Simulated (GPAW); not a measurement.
Consider HfS2 (P-3m1).

```
Hf S
1.0
     3.63966    0.00000    0.00000
    -1.81983    3.15204    0.00000
     0.00000    0.00000    6.05556
Hf S
1 2
Direct
  0.00000 0.00000 0.00000
  0.33333 0.66667 0.23605
  0.66667 0.33333 0.76395
```

Absorber: atom 2, with 3 Hf at 2.54 Å (pyramidal, site symmetry 3m). Method: GPAW, PBE, full core hole (charged cell), 12-atom cell with 7.1 Å between holes, 3×3×3 k points, dipole transitions, Gaussian full width 0.9 eV up to 4 eV, rising linearly to 3.5 eV at 25 eV, without spin-orbit coupling.

**Question.** Predict the near-edge structure at the S K edge.

Main maxima up to 24 eV above the zero (height): 1.1 eV (0.85), 2.2 eV (1.09), 4.1 eV (2.04), 6.5 eV (1.33), 9.4 eV (1.55) and 19.8 eV (0.95). A K edge sees empty p states; the first features are S p mixed into the empty d states of the Hf neighbours, and the broad ones above probably into the cations' higher empty bands. The total-energy difference plus the lowest empty eigenvalue puts the zero at 2482.45 eV. One term is added: -16.94 eV, since the hole is spin-paired here and a spin-polarised one costs that much less in the free atom (computed apart). The photon energy is then 2465.51 eV. The functional and the charged cell's background leave an error of a few eV in such absolute values.

The S K spectrum (energy from the lowest empty level; intensity scaled to a mean of 1 over the first 20 eV; polarised curves are means over the symmetry-equivalent atoms):

| E (eV) | isotropic | ε ⊥ c | ε ∥ c |
| --- | --- | --- | --- |
| -2.0 | 0.00 | 0.00 | 0.00 |
| -1.5 | 0.00 | 0.00 | 0.00 |
| -1.0 | 0.00 | 0.00 | 0.00 |
| -0.5 | 0.03 | 0.01 | 0.08 |
| 0.0 | 0.18 | 0.09 | 0.36 |
| 0.5 | 0.49 | 0.38 | 0.71 |
| 1.0 | 0.85 | 0.80 | 0.95 |
| 1.5 | 0.75 | 0.77 | 0.70 |
| 2.0 | 1.00 | 0.95 | 1.12 |
| 2.5 | 0.92 | 0.86 | 1.04 |
| 3.0 | 0.47 | 0.48 | 0.46 |
| 3.5 | 0.97 | 1.20 | 0.51 |
| 4.0 | 1.98 | 2.42 | 1.09 |
| 4.5 | 1.73 | 1.82 | 1.54 |
| 5.0 | 1.14 | 0.99 | 1.43 |
| 5.5 | 1.02 | 0.92 | 1.21 |
| 6.0 | 1.17 | 1.15 | 1.21 |
| 6.5 | 1.33 | 1.42 | 1.16 |
| 7.0 | 1.16 | 1.29 | 0.90 |
| 7.5 | 0.95 | 1.02 | 0.82 |
| 8.0 | 1.05 | 1.03 | 1.08 |
| 8.5 | 1.29 | 1.23 | 1.40 |
| 9.0 | 1.49 | 1.50 | 1.47 |
| 9.5 | 1.55 | 1.65 | 1.33 |
| 10.0 | 1.45 | 1.56 | 1.24 |
| 10.5 | 1.25 | 1.28 | 1.18 |
| 11.0 | 1.03 | 1.02 | 1.04 |
| 11.5 | 0.84 | 0.84 | 0.84 |
| 12.0 | 0.71 | 0.72 | 0.69 |
| 12.5 | 0.63 | 0.63 | 0.64 |
| 13.0 | 0.62 | 0.61 | 0.64 |
| 13.5 | 0.67 | 0.68 | 0.67 |
| 14.0 | 0.76 | 0.78 | 0.71 |
| 14.5 | 0.83 | 0.87 | 0.76 |
| 15.0 | 0.88 | 0.92 | 0.81 |
| 15.5 | 0.91 | 0.91 | 0.89 |
| 16.0 | 0.91 | 0.88 | 0.98 |
| 16.5 | 0.92 | 0.84 | 1.07 |
| 17.0 | 0.92 | 0.82 | 1.13 |
| 17.5 | 0.93 | 0.82 | 1.14 |
| 18.0 | 0.93 | 0.85 | 1.09 |
| 18.5 | 0.94 | 0.89 | 1.02 |
| 19.0 | 0.94 | 0.94 | 0.95 |
| 19.5 | 0.95 | 0.98 | 0.90 |
| 20.0 | 0.95 | 0.99 | 0.87 |
| 20.5 | 0.94 | 0.98 | 0.85 |
| 21.0 | 0.91 | 0.94 | 0.85 |
| 21.5 | 0.86 | 0.87 | 0.84 |
| 22.0 | 0.81 | 0.80 | 0.84 |
| 22.5 | 0.77 | 0.75 | 0.83 |
| 23.0 | 0.75 | 0.72 | 0.81 |
| 23.5 | 0.75 | 0.72 | 0.80 |
| 24.0 | 0.76 | 0.75 | 0.79 |
| 24.5 | 0.78 | 0.78 | 0.78 |
| 25.0 | 0.80 | 0.82 | 0.78 |
| 25.5 | 0.82 | 0.84 | 0.78 |
| 26.0 | 0.83 | 0.85 | 0.79 |
| 26.5 | 0.84 | 0.86 | 0.80 |
| 27.0 | 0.84 | 0.85 | 0.82 |
| 27.5 | 0.85 | 0.84 | 0.85 |
| 28.0 | 0.86 | 0.84 | 0.89 |
| 28.5 | 0.88 | 0.86 | 0.94 |
| 29.0 | 0.93 | 0.90 | 1.00 |
| 29.5 | 1.00 | 0.97 | 1.06 |
| 30.0 | 1.09 | 1.07 | 1.13 |
| 30.5 | 1.18 | 1.18 | 1.19 |
| 31.0 | 1.27 | 1.29 | 1.24 |
| 31.5 | 1.34 | 1.38 | 1.27 |
| 32.0 | 1.39 | 1.43 | 1.30 |

The mesh is coarse (0.37 Å⁻¹ between points), so small maxima may be mesh ripples. The structure is a computed Materials Project entry and may be a hypothetical form.

Run times and hardware (GPAW, PBE, HfS2, cutoff 430 eV), all on 4 MPI ranks of Intel Xeon Platinum 8259CL at 2.50GHz (Skylake/Cascade Lake), shared host:

| run | atoms | k-mesh | spectrum's k-mesh | empty bands | core hole | wall time |
| --- | --- | --- | --- | --- | --- | --- |
| SCF | 3 | 8×8×4 | – | – | – | 17 s |
| core-level spectrum | 12 | 3×3×3 | 3×3×3 | 188 | FCH | 4.1 min |

[Banner, clock and machine lines of the logs are left out without a mark of their own.]

[Logs are printed without paths, hosts, clocks, repeated set-up lines and the standing remarks that a program may print on its own settings, such as how far it seeks lower states.]

[Hosts, paths, dates, database ids (printed as entryN), source tags and the programs' standing remarks are cut or masked in the printed files.]

[Lists of maxima count a maximum above −3 eV only where it reaches 4 % of the highest in the window and stands out from its surroundings by 2 % of it (1.5 % where it reaches 55 %); shoulders and weaker maxima are passed over, and of the rest the first, up to two pre-edge ones and the few strongest are named.]
